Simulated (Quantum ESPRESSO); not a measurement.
# ZnSe (Stilleite): potentials for phonons, part 3 of 3

Wanted: the same phonon run on ZnSe (Stilleite) at several levels.

Quantum ESPRESSO 7.5; DFT LDA, scalar-relativistic, plane waves, JTH PAW pseudopotentials.

So far, mean static dielectric tensor (ions relaxed, fixed cell): step 6 (zone-centre analysis) 10.8. The relaxed cell has a = 5.569 Å (conventional setting).

### 10. Zone-centre response, LDA, GBRV ultrasoft

Level of this step: DFT LDA, scalar-relativistic, plane waves, GBRV ultrasoft pseudopotentials (Quantum ESPRESSO).

It starts from a fresh copy of the ground state of step 9.

ph.in reads:

```
phonons
 &inputph
    prefix='x',
    outdir='./tmp',
    fildyn='g.dyn',
    tr2_ph=1.0d-18,
    epsil=.true.,
 /
0.000000000000 0.000000000000 0.000000000000
```

Run with:

```bash
OMP_NUM_THREADS=1 mpirun -n 4 ph.x -nk 4 -in ph.in > ph.out
```

Log:

```text
[banners, grids, parts of the stress and lines that vanish by symmetry left out]
[banner, memory and clock lines left out]
Program PHONON v.7.5

[...]
Exchange-correlation= PZ
                           (   1   1   0   0   0   0   0)
[...]
kinetic-energy cut-off    =      45.0000  Ry
     charge density cut-off    =     270.0000  Ry
     convergence threshold     =      1.0E-18
[...]
Exchange-correlation= PZ
                           (   1   1   0   0   0   0   0)
[...]
q = (   0.0000000   0.0000000   0.0000000 )
     25 Sym.Ops. (with q -> -q+G )
     G cutoff =  378.6995  (  22075 G-vectors)     FFT grid: ( 40, 40, 40)
     G cutoff =  252.4663  (  11935 G-vectors)  smooth grid: ( 32, 32, 32)
     number of k points=    29
[...]
Mode symmetry, T_d (-43m)  point group:
[...]
Dielectric constant
[...]
End of electric fields calculation
          Dielectric constant in cartesian axis
[...]
Ey  (       -0.00000        1.98166       -0.00000 )
      Ez  (       -0.00000       -0.00000        1.98166 )
           atom    2  Se    Mean Z*:       -2.03719
      Ex  (       -2.03719        0.00000        0.00000 )
      Ey  (        0.00000       -2.03719        0.00000 )
      Ez  (        0.00000        0.00000       -2.03719 )
          Effective charges Sum: Mean:       -0.05553
[...]
Effective charges (d Force / dE) in cartesian axis with asr applied:
           atom    1  Zn    Mean Z*:        2.00943
[...]
atom    2  Se    Mean Z*:       -2.00943
[...]
q = (    0.000000000   0.000000000   0.000000000 )
[...]
freq (    1) =      -0.251426 [THz] =      -8.386683 [cm-1]
     freq (    2) =      -0.251426 [THz] =      -8.386683 [cm-1]
     freq (    3) =      -0.251426 [THz] =      -8.386683 [cm-1]
     freq (    4) =       6.550175 [THz] =     218.490324 [cm-1]
     freq (    5) =       6.550175 [THz] =     218.490324 [cm-1]
     freq (    6) =       6.550175 [THz] =     218.490324 [cm-1]
[...]
Mode symmetry, T_d (-43m)  point group:
     freq (   1-   3) =         -8.4  [cm-1]   --> T_2  G_15 P_4   I+R
     freq (   4-   6) =        218.5  [cm-1]   --> T_2  G_15 P_4   I+R
```

It took 1.8 min on 4 MPI ranks of Arm Neoverse V1, shared host; 7.4 min of CPU time.

Read from the output:

```yaml
miss_of_the_charge_sum_rule: 0.05553 e
largest_acoustic_frequency_at_the_zone_centre_before_the_sum_rule: -8.39 cm⁻¹
highest_optical_zone_centre_mode_no_lo_to_term: 218.5 cm⁻¹
lowest_optical_zone_centre_mode: 218.5 cm⁻¹
mean_high_frequency_dielectric_constant: 8.393
largest_born_charge_in_size_third_of_the_trace: 2.037 e
```

Born charge (rows field, columns displacement), before the sum rule (e), principal values of the symmetric part by kind of site:

| atom | atoms with these values | low | middle | high | mean |
| --- | --- | --- | --- | --- | --- |
| Zn1 | 1 | 1.98 | 1.98 | 1.98 | 1.98 |
| Se2 | 1 | -2.04 | -2.04 | -2.04 | -2.04 |

In full for Se2:

```
-2.04  0.00  0.00
 0.00 -2.04  0.00
 0.00  0.00 -2.04
```

The acoustic modes at Γ come out as far as 8.4 cm⁻¹ from zero, where they should vanish, a small numerical error; the Born charges miss their sum rule by 0.056 e, too much: mesh or cutoff is short for the field response.

### 11. Modes with the sum rule, LDA, GBRV ultrasoft

dynmat.in reads:

```
 &input
    fildyn='g.dyn',
    asr='simple',
    fileig='dynmat.eig',
    lperm=.true.,
 /
```

Run with:

```bash
dynmat.x -in dynmat.in > dynmat.out
```

Log:

```text
[banners, grids, parts of the stress and lines that vanish by symmetry left out]
[banner, memory and clock lines left out]
Program DYNMAT v.7.5

     Reading Dynamical Matrix from file g.dyn
     ...Force constants read
     ...epsilon and Z* read
     A direction for q was not specified:TO-LO splitting will be absent

     Polarizability (A^3 units)
     multiply by 0.288659 for Clausius-Mossotti correction
        25.399715    0.000000   -0.000000
        -0.000000   25.399715    0.000000
[...]
IR activities are in (D/A)^2/amu units

# mode   [cm-1]    [THz]      IR
    1     -0.00   -0.0000    0.0000
    2     -0.00   -0.0000    0.0000
    3      0.00    0.0000    0.0000
    4    218.66    6.5554    2.6045
    5    218.66    6.5554    2.6045
    6    218.66    6.5554    2.6045

Electronic dielectric permittivity tensor (relative, adimensional)
[...]
... with zone-center polar mode contributions
[...]
-0.000000   11.083794    0.000000
         0.000000    0.000000   11.083794
```

Elapsed: 0.45 s, on 1 thread.

Read from the output:

* highest optical zone-centre mode (no LO-TO term): 218.7 cm⁻¹
* lowest optical zone-centre mode: 218.7 cm⁻¹
* mean static dielectric constant: 11.08

Unit eigenvectors of the mass-weighted matrix after the sum rule; no LO-TO term. Modes at Γ, with each element's share of the kinetic energy:

| mode | frequency (cm⁻¹) | symmetry | Zn % | Se % |
| --- | --- | --- | --- | --- |
| 1 | 0.0 | acoustic | 45 | 55 |
| 2 | 0.0 | acoustic | 45 | 55 |
| 3 | 0.0 | acoustic | 45 | 55 |
| 4 | 218.7 | T2 | 55 | 45 |
| 5 | 218.7 | T2 | 55 | 45 |
| 6 | 218.7 | T2 | 55 | 45 |

With LDA and GBRV ultrasoft the highest optical mode lies at 219 cm⁻¹, -0.2 % from the first level, in a cell 0.1 % larger.

### 12. The LO-TO splitting (0 0 1)

dynmat.in reads:

```
 &input
    fildyn='g.dyn',
    asr='simple',
    fileig='dynmat.eig',
    q(1)=0.0,
    q(2)=0.0,
    q(3)=1.0,
 /
```

Run with:

```bash
dynmat.x -in dynmat.in > dynmat.out
```

Log:

```text
[banner, memory and clock lines left out]
Program DYNMAT v.7.5

     Reading Dynamical Matrix from file g.dyn
     ...Force constants read
     ...epsilon and Z* read

     Polarizability (A^3 units)
     multiply by 0.288659 for Clausius-Mossotti correction
        25.399715    0.000000   -0.000000
        -0.000000   25.399715    0.000000
        -0.000000   -0.000000   25.399715

     IR activities are in (D/A)^2/amu units

# mode   [cm-1]    [THz]      IR
    1     -0.00   -0.0000    0.0000
    2      0.00    0.0000    0.0000
    3      0.00    0.0000    0.0000
    4    218.66    6.5554    2.6045
    5    218.66    6.5554    2.6045
    6    251.28    7.5333    2.6045
```

The job ended after 0.45 s (1 thread).

This step gave:

| Property | Result |
| --- | --- |
| highest mode moved by the LO-TO term | 251.3 cm⁻¹ |

Zone-centre frequencies as printed; negative means imaginary. Modes:

| mode | frequency (cm⁻¹) |
| --- | --- |
| 1 | 0 |
| 2 | 0 |
| 3 | 0 |
| 4 | 218.7 |
| 5 | 218.7 |
| 6 | 251.3 |

The field moves one mode, from 219 to 251 cm⁻¹; the others stay.

### 13. All levels side by side

Simple sum rule. Levels:

| functional | potentials | ecutwfc (Ry) | k mesh | volume (Å³/atom) | pressure (GPa) | gap (eV) | optical mode 1 (cm⁻¹) | optical mode 2 (cm⁻¹) | optical mode 3 (cm⁻¹) | mean ε∞ | CPU time (s) |
| --- | --- | --- | --- | --- | --- | --- | --- | --- | --- | --- | --- |
| LDA | JTH PAW | 50 | 8x8x8 | 21.56 | 0.03 | 1.256 | 219.2 | 219.2 | 219.2 | 8.144 | 418.2 |
| LDA | GBRV ultrasoft | 45 | 8x8x8 | 21.59 | -0.17 | 1.238 | 218.7 | 218.7 | 218.7 | 8.393 | 465.4 |

### 14. What came out

| Quantity | Value |
| --- | --- |
| space group after relaxation | F-43m |
| volume per atom | 21.6 Å³ |
| gap on the k-mesh | 1.26 eV |
| highest optical zone-centre mode (no LO-TO term) | 219.2 cm⁻¹ |
| highest mode moved by the LO-TO term | 252.7 cm⁻¹ |
| mean high-frequency dielectric constant | 8.14 |
| largest Born charge in size (third of the trace) | 2.04 e |
| mean static dielectric constant | 10.8 |
| imaginary optical modes at the zone centre, first level (no q mesh in this session) | none |
| highest listed optical mode, LDA with JTH PAW | 219.2 cm⁻¹ |
| highest listed optical mode, LDA with GBRV ultrasoft | 218.7 cm⁻¹ |

What this shows: Counted from their means, the levels span 0.1 % in volume and 0.2 % in the highest listed mode, with one functional throughout. Left out of this account: PBE with JTH PAW, since it is gradient-corrected and no frozen-mode check or second program bears its response out. What is said of the levels holds for those shown. At the LDA level the optical modes of ZnSe (Stilleite) at the zone centre (no LO-TO term) lie at 219 cm⁻¹. Along the directions run, the highest mode that the macroscopic field moves lies at 253 cm⁻¹. Lattice motion raises the mean dielectric constant from 8.144 to 10.83. The Born charge of Se is -2.035 e against a formal charge of -2, close to the ionic value. The Lyddane-Sachs-Teller relation holds: (ωLO/ωTO)² is 1.33 and ε₀/ε∞ is 1.33. These are harmonic frequencies at zero temperature: anharmonic shifts and linewidths and thermal expansion are left out. The LDA runs differ in the fit of the correlation energy, Perdew-Zunger in some and Perdew-Wang in others.

Comparison with the measured values:

```
             quantity  measured  LDA JTH, Quantum ESPRESSO  LDA GBRV ultrasoft, Quantum ESPRESSO
Raman mode, TO (cm⁻¹)       207               219 (+5.9 %)                          219 (+5.7 %)
```

Measured values from arxiv:2008.07187 (2020).

How well it matches: The Raman mode is off by +5.9 % at LDA JTH, Quantum ESPRESSO: fair agreement. The grades are ours: good and fair within 3 and 7 % for the Raman mode. Zero-point motion and thermal expansion are not in the computed Raman mode.

[Host names and launcher messages were left out of these logs when they were recorded.]

[Logs are printed without paths, hosts, clocks, repeated set-up lines and the standing remarks that a program may print on its own settings, such as how far it seeks lower states.]

[Hosts, paths, dates, database ids (printed as entryN), source tags and the programs' standing remarks are cut or masked in the printed files.]
